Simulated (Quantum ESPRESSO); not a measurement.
# Angle-resolved view of monolayer P, part 3 of 5

How far below the vacuum do the levels of monolayer P lie, and where along the normal do they sit?

Quantum ESPRESSO 7.5; DFT, PBEsol, plane waves, ultrasoft GBRV pseudopotentials, scalar-relativistic.

So far: Set-up; Relaxing the atoms; Self-consistent run; Planar potential and vacuum level.

## (5) Projected DOS and spectra

projwfc.x splits the states by atom and shell, which the spectra need, since each shell has its own cross section.

projwfc.in

```
&projwfc
  prefix = 'pes'
  outdir = './tmp'
  filpdos = 'pes'
  ngauss = 0
  degauss = 0.00882
  DeltaE = 0.05
  Emin = -30.88
  Emax = 11.12
/
```

Run with:

```
$ OMP_NUM_THREADS=1 mpirun -n 4 projwfc.x -in projwfc.in > projwfc.out
```

The program printed:

```text
[banner, memory and clock lines left out]
Program PROJWFC v.7.5 starts

          URL

     ./tmp/pes.save/

     IMPORTANT: XC functional enforced from input :
     Exchange-correlation= PBESOL
                           (   1   4  10   8   0   0   0)
     Any further DFT definition will be discarded
     Please, verify this is what you really want

     negative rho (up, down):  2.856E-04 0.000E+00

     Gaussian broadening (read from input): ngauss,degauss=   0    0.008820

     Calling projwave ....
     one sub-group per band group will be used

     linear algebra parallelized on   4 procs

  Problem Sizes
  natomwfc =           16
  nx       =            8
  nbnd     =           18
  nkstot   =           20
  npwx     =         1866
  nkb      =           72

     Atomic states used for projection
     (read from pseudopotential files):

     state #   1: atom   1 (P  ), wfc  1 (l=0 m= 1)
     state #   2: atom   1 (P  ), wfc  2 (l=1 m= 1)
     state #   3: atom   1 (P  ), wfc  2 (l=1 m= 2)
     state #   4: atom   1 (P  ), wfc  2 (l=1 m= 3)
     state #   5: atom   2 (P  ), wfc  1 (l=0 m= 1)
     state #   6: atom   2 (P  ), wfc  2 (l=1 m= 1)
     state #   7: atom   2 (P  ), wfc  2 (l=1 m= 2)
     state #   8: atom   2 (P  ), wfc  2 (l=1 m= 3)
     state #   9: atom   3 (P  ), wfc  1 (l=0 m= 1)
     state #  10: atom   3 (P  ), wfc  2 (l=1 m= 1)
     state #  11: atom   3 (P  ), wfc  2 (l=1 m= 2)
     state #  12: atom   3 (P  ), wfc  2 (l=1 m= 3)
     state #  13: atom   4 (P  ), wfc  1 (l=0 m= 1)
     state #  14: atom   4 (P  ), wfc  2 (l=1 m= 1)
     state #  15: atom   4 (P  ), wfc  2 (l=1 m= 2)
     state #  16: atom   4 (P  ), wfc  2 (l=1 m= 3)

 k =   0.0000000000  0.0000000000  0.0000000000
==== e(   1) =   -16.52066 eV ====
     psi = 0.221*[#   1]+0.221*[#   5]+0.221*[#   9]+0.221*[#  13]+0.024*[#   2]
          +0.024*[#   6]+0.024*[#  10]+0.024*[#  14]+0.005*[#   3]+0.005*[#   7]
          +0.005*[#  11]+0.005*[#  15]
    |psi|^2 = 0.998
==== e(   2) =   -13.79224 eV ====
     psi = 0.197*[#   1]+0.197*[#   5]+0.197*[#   9]+0.197*[#  13]+0.033*[#   3]
          +0.033*[#   7]+0.033*[#  11]+0.033*[#  15]+0.018*[#   2]+0.018*[#   6]
          +0.018*[#  10]+0.018*[#  14]
    |psi|^2 = 0.993
==== e(   3) =   -10.28247 eV ====
     psi = 0.169*[#   1]+0.169*[#   5]+0.169*[#   9]+0.169*[#  13]+0.046*[#   3]
          +0.046*[#   7]+0.046*[#  11]+0.046*[#  15]+0.033*[#   2]+0.033*[#   6]
          +0.033*[#  10]+0.033*[#  14]
    |psi|^2 = 0.992
==== e(   4) =    -7.10488 eV ====
     psi = 0.185*[#   2]+0.185*[#   6]+0.185*[#  10]+0.185*[#  14]+0.047*[#   3]
          +0.047*[#   7]+0.047*[#  11]+0.047*[#  15]+0.012*[#   1]+0.012*[#   5]
          +0.012*[#   9]+0.012*[#  13]
    |psi|^2 = 0.974
==== e(   5) =    -6.05218 eV ====
     psi = 0.170*[#   3]+0.170*[#   7]+0.170*[#  11]+0.170*[#  15]+0.067*[#   2]
          +0.067*[#   6]+0.067*[#  10]+0.067*[#  14]+0.008*[#   1]+0.008*[#   5]
          +0.008*[#   9]+0.008*[#  13]
    |psi|^2 = 0.978
==== e(   6) =    -5.67703 eV ====
     psi = 0.176*[#   1]+0.176*[#   5]+0.176*[#   9]+0.176*[#  13]+0.048*[#   3]
          +0.048*[#   7]+0.048*[#  11]+0.048*[#  15]+0.025*[#   2]+0.025*[#   6]
          +0.025*[#  10]+0.025*[#  14]
    |psi|^2 = 0.993
==== e(   7) =    -4.91134 eV ====
     psi = 0.245*[#   4]+0.245*[#   8]+0.245*[#  12]+0.245*[#  16]
    |psi|^2 = 0.980
==== e(   8) =    -3.15675 eV ====
     psi = 0.191*[#   3]+0.191*[#   7]+0.191*[#  11]+0.191*[#  15]+0.037*[#   2]
          +0.037*[#   6]+0.037*[#  10]+0.037*[#  14]+0.017*[#   1]+0.017*[#   5]
          +0.017*[#   9]+0.017*[#  13]
    |psi|^2 = 0.981
==== e(   9) =    -3.12858 eV ====
     psi = 0.241*[#   4]+0.241*[#   8]+0.241*[#  12]+0.241*[#  16]
    |psi|^2 = 0.963
==== e(  10) =    -1.24060 eV ====
     psi = 0.193*[#   2]+0.193*[#   6]+0.193*[#  10]+0.193*[#  14]+0.031*[#   3]
          +0.031*[#   7]+0.031*[#  11]+0.031*[#  15]+0.010*[#   1]+0.010*[#   5]
          +0.010*[#   9]+0.010*[#  13]
    |psi|^2 = 0.939
==== e(  11) =    -0.53060 eV ====
     psi = 0.153*[#   2]+0.153*[#   6]+0.153*[#  10]+0.153*[#  14]+0.042*[#   3]
          +0.042*[#   7]+0.042*[#  11]+0.042*[#  15]+0.038*[#   1]+0.038*[#   5]
          +0.038*[#   9]+0.038*[#  13]
    |psi|^2 = 0.935
==== e(  12) =     0.07212 eV ====
     psi = 0.093*[#   3]+0.093*[#   7]+0.093*[#  11]+0.093*[#  15]+0.053*[#   1]
          +0.053*[#   5]+0.053*[#   9]+0.053*[#  13]+0.020*[#   2]+0.020*[#   6]
          +0.020*[#  10]+0.020*[#  14]
    |psi|^2 = 0.662
==== e(  13) =     1.28760 eV ====
     psi = 0.160*[#   3]+0.160*[#   7]+0.160*[#  11]+0.160*[#  15]+0.042*[#   1]
          +0.042*[#   5]+0.042*[#   9]+0.042*[#  13]+0.003*[#   2]+0.003*[#   6]
          +0.003*[#  10]+0.003*[#  14]
    |psi|^2 = 0.822
==== e(  14) =     2.13556 eV ====
     psi = 0.241*[#   4]+0.241*[#   8]+0.241*[#  12]+0.241*[#  16]
    |psi|^2 = 0.964
==== e(  15) =     3.10196 eV ====
     psi = 0.001*[#   3]+0.001*[#   7]+0.001*[#  11]+0.001*[#  15]
    |psi|^2 = 0.010
==== e(  16) =     3.18296 eV ====
     psi = 0.002*[#   3]+0.002*[#   7]+0.002*[#  11]+0.002*[#  15]
    |psi|^2 = 0.012
[...]
psi = 0.001*[#   3]+0.001*[#   7]+0.001*[#  11]+0.001*[#  15]+0.001*[#   2]
          +0.001*[#   6]+0.001*[#  10]+0.001*[#  14]
[...]
psi = 0.001*[#   2]+0.001*[#   6]+0.001*[#  10]+0.001*[#  14]
[...]
k =   0.0000000000  0.1650622616  0.0000000000
[...]
psi = 0.209*[#   1]+0.209*[#   5]+0.209*[#   9]+0.209*[#  13]+0.023*[#   2]
          +0.023*[#   6]+0.023*[#  10]+0.023*[#  14]+0.013*[#   4]+0.013*[#   8]
          +0.013*[#  12]+0.013*[#  16]+0.005*[#   3]+0.005*[#   7]+0.005*[#  11]
          +0.005*[#  15]
[...]
psi = 0.190*[#   1]+0.190*[#   5]+0.190*[#   9]+0.190*[#  13]+0.032*[#   3]
          +0.032*[#   7]+0.032*[#  11]+0.032*[#  15]+0.017*[#   2]+0.017*[#   6]
          +0.017*[#  10]+0.017*[#  14]+0.010*[#   4]+0.010*[#   8]+0.010*[#  12]
          +0.010*[#  16]
[...]
psi = 0.175*[#   1]+0.175*[#   5]+0.175*[#   9]+0.175*[#  13]+0.036*[#   3]
          +0.036*[#   7]+0.036*[#  11]+0.036*[#  15]+0.032*[#   2]+0.032*[#   6]
[...]
+0.005*[#  16]
[...]
psi = 0.184*[#   2]+0.184*[#   6]+0.184*[#  10]+0.184*[#  14]+0.048*[#   3]
[...]
+0.003*[#  16]
[...]
+0.019*[#  15]
[...]
+0.008*[#   9]+0.008*[#  13]
[...]
+0.028*[#   7]+0.028*[#  11]+0.028*[#  15]
[...]
+0.003*[#  14]
[...]
+0.018*[#   9]+0.018*[#  13]
[...]
+0.011*[#  11]+0.011*[#  15]
[...]
+0.035*[#   9]+0.035*[#  13]
[...]
+0.004*[#  11]+0.004*[#  15]
[...]
+0.003*[#  14]
[...]
+0.002*[#  14]
[...]
+0.001*[#   8]+0.001*[#  12]+0.001*[#  16]
[...]
+0.009*[#   5]+0.009*[#   9]+0.009*[#  13]
[...]
+0.001*[#   7]+0.001*[#  11]+0.001*[#  15]
[...]
k =   0.0000000000  0.3301245233  0.0000000000
[...]
+0.003*[#  15]
[...]
+0.014*[#  14]
[...]
+0.013*[#  15]
[...]
+0.004*[#  13]
[...]
+0.004*[#  13]
[...]
+0.015*[#  14]
[...]
+0.011*[#  16]
[...]
+0.020*[#  14]
[...]
+0.001*[#   7]+0.001*[#  11]+0.001*[#  15]
[...]
+0.002*[#   7]+0.002*[#  11]+0.002*[#  15]
[...]
k =   0.0000000000  0.4951867849  0.0000000000
[...]
psi = 0.002*[#   4]+0.002*[#   8]+0.002*[#  12]+0.002*[#  16]
[...]
+0.002*[#   7]+0.002*[#  11]+0.002*[#  15]
[...]
k =   0.0000000000 -0.6602490466  0.0000000000
[...]
+0.003*[#   5]+0.003*[#   9]+0.003*[#  13]
[...]
+0.003*[#   5]+0.003*[#   9]+0.003*[#  13]
[...]
k =   0.1666666667  0.0000000000  0.0000000000
[...]
psi = 0.245*[#   4]+0.245*[#   8]+0.245*[#  12]+0.245*[#  16]
[...]
psi = 0.241*[#   4]+0.241*[#   8]+0.241*[#  12]+0.241*[#  16]
[...]
psi = 0.237*[#   4]+0.237*[#   8]+0.237*[#  12]+0.237*[#  16]
[...]
+0.002*[#   6]+0.002*[#  10]+0.002*[#  14]
[...]
psi = 0.217*[#   4]+0.217*[#   8]+0.217*[#  12]+0.217*[#  16]
[...]
k =   0.1666666667  0.1650622616  0.0000000000
[...]
+0.002*[#   6]+0.002*[#  10]+0.002*[#  14]
[...]
k =   0.1666666667  0.3301245233  0.0000000000
[...]
k =   0.1666666667  0.4951867849  0.0000000000
[...]
k =   0.1666666667 -0.6602490466  0.0000000000
[...]
k =   0.3333333333  0.0000000000  0.0000000000
[...]
psi = 0.244*[#   4]+0.244*[#   8]+0.244*[#  12]+0.244*[#  16]
[...]
psi = 0.242*[#   4]+0.242*[#   8]+0.242*[#  12]+0.242*[#  16]
[...]
psi = 0.234*[#   4]+0.234*[#   8]+0.234*[#  12]+0.234*[#  16]
[...]
psi = 0.220*[#   4]+0.220*[#   8]+0.220*[#  12]+0.220*[#  16]
[...]
+0.001*[#   6]+0.001*[#  10]+0.001*[#  14]
[...]
k =   0.3333333333  0.1650622616  0.0000000000
[...]
+0.002*[#   6]+0.002*[#  10]+0.002*[#  14]
[...]
k =   0.3333333333  0.3301245233  0.0000000000
[...]
psi = 0.004*[#   2]+0.004*[#   6]+0.004*[#  10]+0.004*[#  14]
[...]
k =   0.3333333333  0.4951867849  0.0000000000
[...]
k =   0.3333333333 -0.6602490466  0.0000000000
[...]
k =  -0.5000000000  0.0000000000  0.0000000000
[...]
psi = 0.243*[#   4]+0.243*[#   8]+0.243*[#  12]+0.243*[#  16]
[...]
psi = 0.243*[#   4]+0.243*[#   8]+0.243*[#  12]+0.243*[#  16]
[...]
psi = 0.229*[#   4]+0.229*[#   8]+0.229*[#  12]+0.229*[#  16]
[...]
psi = 0.229*[#   4]+0.229*[#   8]+0.229*[#  12]+0.229*[#  16]
[...]
+0.003*[#   5]+0.003*[#   9]+0.003*[#  13]
[...]
+0.002*[#   5]+0.002*[#   9]+0.002*[#  13]
[...]
k =  -0.5000000000  0.1650622616  0.0000000000
[...]
+0.001*[#  12]+0.001*[#  16]
[...]
+0.001*[#  12]+0.001*[#  16]
[...]
k =  -0.5000000000  0.3301245233  0.0000000000
[...]
+0.023*[#   9]+0.023*[#  13]
[...]
+0.023*[#   9]+0.023*[#  13]
[...]
k =  -0.5000000000  0.4951867849  0.0000000000
[...]
k =  -0.5000000000 -0.6602490466  0.0000000000
[...]
+0.021*[#  10]+0.021*[#  14]
[...]
+0.021*[#  10]+0.021*[#  14]
[...]
+0.063*[#  10]+0.063*[#  14]
[...]
+0.063*[#  10]+0.063*[#  14]
[...]
==== e(  11) =     1.11464 eV ====
     psi = 0.132*[#   2]+0.132*[#   6]+0.132*[#  10]+0.132*[#  14]+0.026*[#   1]
[...]
+0.007*[#  16]
    |psi|^2 = 0.694
==== e(  12) =     1.11464 eV ====
     psi = 0.132*[#   2]+0.132*[#   6]+0.132*[#  10]+0.132*[#  14]+0.026*[#   1]
[...]
+0.007*[#  16]
    |psi|^2 = 0.694
==== e(  13) =     3.11454 eV ====
     psi = 0.114*[#   3]+0.114*[#   7]+0.114*[#  11]+0.114*[#  15]+0.095*[#   4]
[...]
+0.001*[#  14]
    |psi|^2 = 0.873
==== e(  14) =     3.11454 eV ====
     psi = 0.114*[#   3]+0.114*[#   7]+0.114*[#  11]+0.114*[#  15]+0.095*[#   4]
[...]
+0.001*[#  14]
    |psi|^2 = 0.873
==== e(  15) =     4.46991 eV ====
     psi = 0.049*[#   4]+0.049*[#   8]+0.049*[#  12]+0.049*[#  16]+0.036*[#   3]
          +0.036*[#   7]+0.036*[#  11]+0.036*[#  15]+0.004*[#   1]+0.004*[#   5]
          +0.004*[#   9]+0.004*[#  13]+0.001*[#   2]+0.001*[#   6]+0.001*[#  10]
          +0.001*[#  14]
    |psi|^2 = 0.358
==== e(  16) =     4.46991 eV ====
     psi = 0.049*[#   4]+0.049*[#   8]+0.049*[#  12]+0.049*[#  16]+0.036*[#   3]
          +0.036*[#   7]+0.036*[#  11]+0.036*[#  15]+0.004*[#   1]+0.004*[#   5]
          +0.004*[#   9]+0.004*[#  13]+0.001*[#   2]+0.001*[#   6]+0.001*[#  10]
          +0.001*[#  14]
    |psi|^2 = 0.358
==== e(  17) =     4.79281 eV ====
     psi = 0.054*[#   2]+0.054*[#   6]+0.054*[#  10]+0.054*[#  14]+0.007*[#   3]
          +0.007*[#   7]+0.007*[#  11]+0.007*[#  15]+0.002*[#   4]+0.002*[#   8]
          +0.002*[#  12]+0.002*[#  16]+0.001*[#   1]+0.001*[#   5]+0.001*[#   9]
          +0.001*[#  13]
    |psi|^2 = 0.256
==== e(  18) =     4.79282 eV ====
     psi = 0.054*[#   2]+0.054*[#   6]+0.054*[#  10]+0.054*[#  14]+0.007*[#   3]
          +0.007*[#   7]+0.007*[#  11]+0.007*[#  15]+0.002*[#   4]+0.002*[#   8]
          +0.002*[#  12]+0.002*[#  16]+0.001*[#   1]+0.001*[#   5]+0.001*[#   9]
          +0.001*[#  13]
    |psi|^2 = 0.256

Lowdin Charges:

     Atom #   1: total charge =   4.9144, s =  1.6286,
     Atom #   1: total charge =   4.9144, p =  3.2858, pz=  1.1885, px=  1.1230, py=  0.9744,
     Atom #   2: total charge =   4.9144, s =  1.6286,
     Atom #   2: total charge =   4.9144, p =  3.2858, pz=  1.1885, px=  1.1230, py=  0.9744,
     Atom #   3: total charge =   4.9144, s =  1.6286,
     Atom #   3: total charge =   4.9144, p =  3.2858, pz=  1.1885, px=  1.1230, py=  0.9744,
     Atom #   4: total charge =   4.9144, s =  1.6286,
     Atom #   4: total charge =   4.9144, p =  3.2858, pz=  1.1885, px=  1.1230, py=  0.9744,
     Spilling Parameter:   0.0171
```

The job ended after 1.3 s (4 MPI ranks of Intel Xeon Platinum 8375C at 2.90GHz (Ice Lake), shared host; 4.6 s of CPU time).

This step gave:

```yaml
zero_of_energy: valence-band maximum
gap_from_the_dos_mesh: 0.71 eV
share_of_occupied_states_in_no_projected_shell: 0.0164 of the occupied states in the window
```

The DOS has structure finer than the step of the table below, so its rows give means over 1 eV, whole bins alone (the curve runs from -15.6 to 4.98 eV). Peaks (eV: height): total -9.2: 3.63, -3.4: 4.14, 1.8: 3.48, 2.5: 4.50, 2.9: 3.81, 3.7: 4.46, 4.5: 4.53; P 3p -5.1: 2.86, -3.4: 3.59, -1.6: 2.7, 1.8: 2.59, 2.5: 3.31, 2.9: 2.78, 3.7: 3.27; P 3s -14.5: 1.10, -13.1: 1.17, -12.5: 2.11, -12.0: 1.35, -9.8: 1.26, -9.2: 2.19, -8.5: 1.21.

DOS against E, zero at the valence-band maximum; means over each step; values in states/eV/cell:

```tsv
E (eV)	total	P 3p	P 3s
-15	0.612	0.119	0.492
-14	0.852	0.228	0.621
-13	1.15	0.302	0.842
-12	1.17	0.306	0.853
-11	0.380	0.123	0.255
-10	0.951	0.366	0.575
-9	1.43	0.572	0.839
-8	0.744	0.338	0.397
-7	0.306	0.155	0.146
-6	1.43	1.22	0.176
-5	2.20	1.95	0.215
-4	1.82	1.48	0.309
-3	2.43	2.16	0.228
-2	2.26	1.91	0.280
-1	2.01	1.69	0.261
0	0.260	0.224	0.0254
1	0.961	0.696	0.143
2	2.72	2.00	0.342
3	3.25	2.39	0.304
4	2.55	1.74	0.171
```

Sums over each group's atoms; a table of it gives point samples, which can step over narrow peaks. The DOS of the group by E, zero at the valence-band maximum; values in states/eV:

```tsv
E (eV)	layer 1: P 3p	layer 2: P 3p	layer 1: P 3s	layer 2: P 3s
-15	0.0748	0.0748	0.347	0.347
-14	0.133	0.133	0.370	0.370
-13	0.106	0.106	0.293	0.293
-12	0.203	0.203	0.605	0.605
-11	0.0518	0.0518	0.104	0.104
-10	0.188	0.188	0.275	0.275
-9	0.129	0.129	0.210	0.210
-8	0.133	0.133	0.191	0.191
-7	3.6e-4	3.6e-4	4.5e-4	4.5e-4
-6	0.775	0.775	0.0814	0.0814
-5	1.19	1.19	0.0975	0.0975
-4	0.828	0.828	0.169	0.169
-3	1.21	1.21	0.119	0.119
-2	1.08	1.08	0.163	0.163
-1	0.951	0.951	0.145	0.145
0	0.184	0.184	0.0163	0.0163
1	0.295	0.295	0.0412	0.0412
2	0.748	0.748	0.141	0.141
3	1.22	1.22	0.136	0.136
4	0.498	0.498	0.0676	0.0676
```

This run's widths, added to any smearing of the DOS itself: Gaussian 0.1 eV, Lorentzian 0.1 eV plus 0.05 an eV of depth. Intensity against binding energy, zero at the valence-band maximum; values in % of the maximum within 13 eV:

```tsv
binding energy (eV)	21.2 eV	60 eV	150 eV	1486.7 eV	8047.8 eV
-1.0	1.38	1.57	1.54	1.38	0.998
-0.5	2.27	2.48	2.44	2.05	1.40
0.0	17.0	16.8	16.9	11.5	6.32
0.5	24.8	25.6	25.5	19.4	12.2
1.0	72.5	74.7	74.3	56.7	35.8
1.5	92.5	95.7	95.1	73.3	46.7
2.0	81.0	83.4	82.9	63.1	39.6
2.5	46.7	46.1	46.2	31.5	17.4
3.0	85.3	83.8	84.1	56.8	31.1
3.5	91.4	91.6	91.6	65.0	37.8
4.0	63.1	67.5	66.7	55.3	37.6
4.5	58.9	66.0	64.7	58.6	42.8
5.0	78.8	77.9	78.1	53.4	29.7
5.5	56.3	54.9	55.2	36.3	19.1
6.0	50.6	52.3	52.0	39.7	25.0
6.5	25.5	33.6	32.1	37.3	31.7
7.0	10.6	16.0	15.0	20.1	18.3
7.5	17.0	29.2	26.9	40.9	38.9
8.0	15.7	29.9	27.3	44.7	43.5
8.5	20.8	41.1	37.3	62.9	61.8
9.0	22.8	47.9	43.2	75.7	75.1
9.5	26.7	58.1	52.3	93.2	92.9
10.0	17.5	39.2	35.3	63.0	62.9
10.5	9.19	23.9	21.4	39.0	39.1
11.0	5.81	22.4	20.0	37.9	38.4
11.5	-	28.9	25.5	50.4	51.6
12.0	-	46.4	40.9	82.4	84.8
12.5	-	54.2	47.8	96.5	99.3
13.0	-	43.8	38.6	77.9	80.2
13.5	-	39.8	35.1	70.4	72.4
14.0	-	34.8	30.6	62.1	63.9
14.5	-	31.6	27.7	57.2	59.2
15.0	-	24.3	21.2	44.8	46.6
15.5	-	12.4	10.8	22.9	23.8
```

Maxima picked by a test of local sharpness, so broad peaks and shoulders can be missing; peaks within 0.45 eV of a curve's cut are left out. Valence peaks, by row, the first 40 of 47 rows:

```tsv
photon energy (eV)	binding energy (eV)	height (% of the maximum within 13 eV)	main shell	its share (%)
21.2	9.29	29.05	P 3p	75.58
21.2	8.59	21.64	P 3p	78.85
21.2	7.64	18.3	P 3p	83.22
21.2	5.79	58.55	P 3p	97.85
21.2	5.09	80.45	P 3p	97.85
21.2	4.04	63.63	P 3p	96.02
21.2	3.39	100	P 3p	97.41
21.2	1.59	95.33	P 3p	96.64
21.2	0.0904	20.35	P 3p	97.6
60	12.44	54.62	P 3s	79.64
60	9.29	62.47	P 3s	68.98
60	8.59	42.87	P 3s	64.94
60	7.64	32.03	P 3s	58.29
60	5.79	57.54	P 3p	86.54
60	5.09	78.81	P 3p	86.76
60	4.04	68.18	P 3p	77.84
60	3.39	100	P 3p	84.57
60	1.59	98.94	P 3p	80.83
60	0.0904	20.24	P 3p	85.28
150	12.44	48.11	P 3s	76.22
150	9.29	56.25	P 3s	64.56
150	8.59	38.93	P 3s	60.29
150	7.64	29.48	P 3s	53.38
150	5.79	57.75	P 3p	88.69
150	5.09	79.13	P 3p	88.89
150	4.04	67.33	P 3p	81.08
150	3.39	100	P 3p	86.99
150	1.59	98.26	P 3p	83.73
150	0.0904	20.27	P 3p	87.61
1487	12.44	97.16	P 3s	94.85
1487	9.29	100	P 3s	91.28
1487	8.59	65.75	P 3s	89.71
1487	7.64	45.56	P 3s	86.8
1487	5.94	39.83	P 3p	51.93
1487	4.44	59.71	P 3s	63.98
1487	3.39	70.75	P 3p	53.79
1487	1.59	76.17	P 3s	52.76
1487	0.1404	14.23	P 3p	53.54
8048	12.44	100	P 3s	99.24
8048	9.29	99.62	P 3s	98.67
```

Shapes are the site's partial DOS without matrix elements, which overweights lines from ligand s bands. The intensity by emission energy less the core level's binding energy, zero at the valence-band maximum; read off at these points; values in % of the unpolarised maximum:

```tsv
emission energy less the core level's binding energy (eV)	P K-beta	P K-beta, E along x	P K-beta, E along y	P K-beta, E along z	P L2,3
-15.50	3.73	3.79	3.43	3.96	22.3
-15.00	6.12	6.37	5.71	6.29	46.2
-14.50	8.41	9.06	8.45	7.71	58.6
-14.00	10.2	11.4	10.9	8.38	62.9
-13.50	11.9	13.2	13.5	9.14	71.3
-13.00	13.2	14.7	15.0	9.93	78.9
-12.50	14.6	14.6	18.1	11.2	99.3
-12.00	13.5	12.0	18.0	10.5	84.3
-11.50	11.0	9.24	15.4	8.45	49.8
-11.00	10.5	8.41	15.3	7.74	36.5
-10.50	12.4	10.1	18.3	8.80	36.9
-10.00	18.0	15.5	25.5	12.9	61.3
-9.50	23.7	23.7	27.6	19.9	92.7
-9.00	23.0	26.0	21.1	21.8	73.8
-8.50	20.9	23.2	19.8	19.6	60.3
-8.00	19.2	20.1	19.8	17.6	41.8
-7.50	19.6	22.1	16.8	19.8	37.7
-7.00	20.3	21.4	19.5	20.1	16.2
-6.50	34.0	34.7	35.7	31.5	30.2
-6.00	56.4	56.9	69.7	42.5	21.5
-5.50	71.6	71.2	85.7	57.9	14.8
-5.12	82.8	82.5	92.8	73.0	22.6
-5.00	83.1	83.2	91.6	74.5	24.6
-4.50	74.6	75.6	77.7	70.3	39.8
-4.00	77.1	78.7	74.8	77.7	33.7
-3.50	94.9	104	90.8	90.3	32.3
-3.42	97.9	108	92.3	93.4	34.8
-3.32	99.8	111	91.8	96.6	34.1
-3.00	92.6	102	82.3	93.6	25.7
-2.50	73.6	78.7	64.3	77.7	13.4
-2.00	88.5	87.0	62.3	116	34.9
-1.62	96.5	97.0	49.7	143	43.7
-1.50	95.2	93.9	43.7	148	41.9
-1.42	93.5	91.4	39.6	149	39.6
-1.00	77.1	78.3	23.2	130	32.1
-0.50	41.2	42.7	12.4	68.4	9.98
0.00	21.8	21.3	6.04	38.0	4.94
0.50	9.29	9.08	3.93	14.9	0.896
1.00	5.43	5.46	2.90	7.92	0.686
```

(Continued in part 4 of 5.)

[Logs are printed without paths, hosts, clocks, repeated set-up lines and the standing remarks that a program may print on its own settings, such as how far it seeks lower states.]

[Hosts, paths, dates, database ids (printed as entryN), source tags and the programs' standing remarks are cut or masked in the printed files.]

[Maps of the electrostatic potential energy from the unnamed code leave out the sawtooth potential of an applied field or a dipole correction, so their vacuum need not be flat; work functions include it.]
